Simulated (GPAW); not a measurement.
Entries from a set of simulations; values are calculated unless marked as measured.

## TlBr (Fm-3m): G0W0 with GPAW, start to end

It takes space group Fm-3m (No. 225, cubic). Conventional cell: a = 6.684 Å, b = 6.684 Å, c = 6.684 Å, α = 90.00°, β = 90.00°, γ = 90.00°. Tl has 6 Br at 3.34 Å nearest. Nearest to Br lie 6 Tl at 3.34 Å. Farther neighbours and most contacts between anions are not listed.

```
Tl Br
1.0
     0.00000    3.34204    3.34204
     3.34204    0.00000    3.34204
     3.34204    3.34204    0.00000
Tl Br
1 1
Cartesian
  0.0000 0.0000 0.0000
  3.3420 3.3420 3.3420
```

- method: DFT, LDA, plane waves, PAW (and 1 further level or step)
- program: GPAW 26.7.0
- settings of one run: cutoff 450 eV, GPAW PAW setups 1.2.1 data release, 4×4×4 k-mesh, nbands 131
- cost: 3 runs, 50 s in all on 4 MPI ranks of Arm Neoverse V1, shared host (the runs of this entry)
- notes: The cell and positions are those that the Materials Project relaxed with its own functionals (PBE, PBE+U or r2SCAN), kept fixed. This is not the form that TlBr usually takes at ambient conditions. Limits: no spin-orbit coupling. Bands and cutoff are finite, so the gap is not at the basis limit. The miss can reach some tenths of an eV and take either sign; the mesh is an error of its own.
- LDA gap: 1.92 eV, direct
- G0W0 gap on the mesh: 2.99 eV
- GW settings: 4×4×4 mesh, 121 bands, screening to 80 eV, Godby-Needs plasmon pole
- known limits: not at the basis limit; no spin-orbit coupling

G0W0 moves the gap on the mesh from 1.92 eV to 2.99 eV (+1.07 eV), with Z of 0.80 and 0.83 at the edges. Only 2 of the mesh's irreducible points were corrected, so a valley elsewhere could overtake.

[Paths, hosts, dates, memory and timing lines, banners, echoed tables and standing remarks are left out of the program output.]

[Logs are printed without paths, hosts, clocks, repeated set-up lines and the standing remarks that a program may print on its own settings, such as how far it seeks lower states.]

[Runs of the session that timed out or met a known fault of the program may be left out.]

[Hosts, paths, dates, database ids (printed as entryN), source tags and the programs' standing remarks are cut or masked in the printed files.]
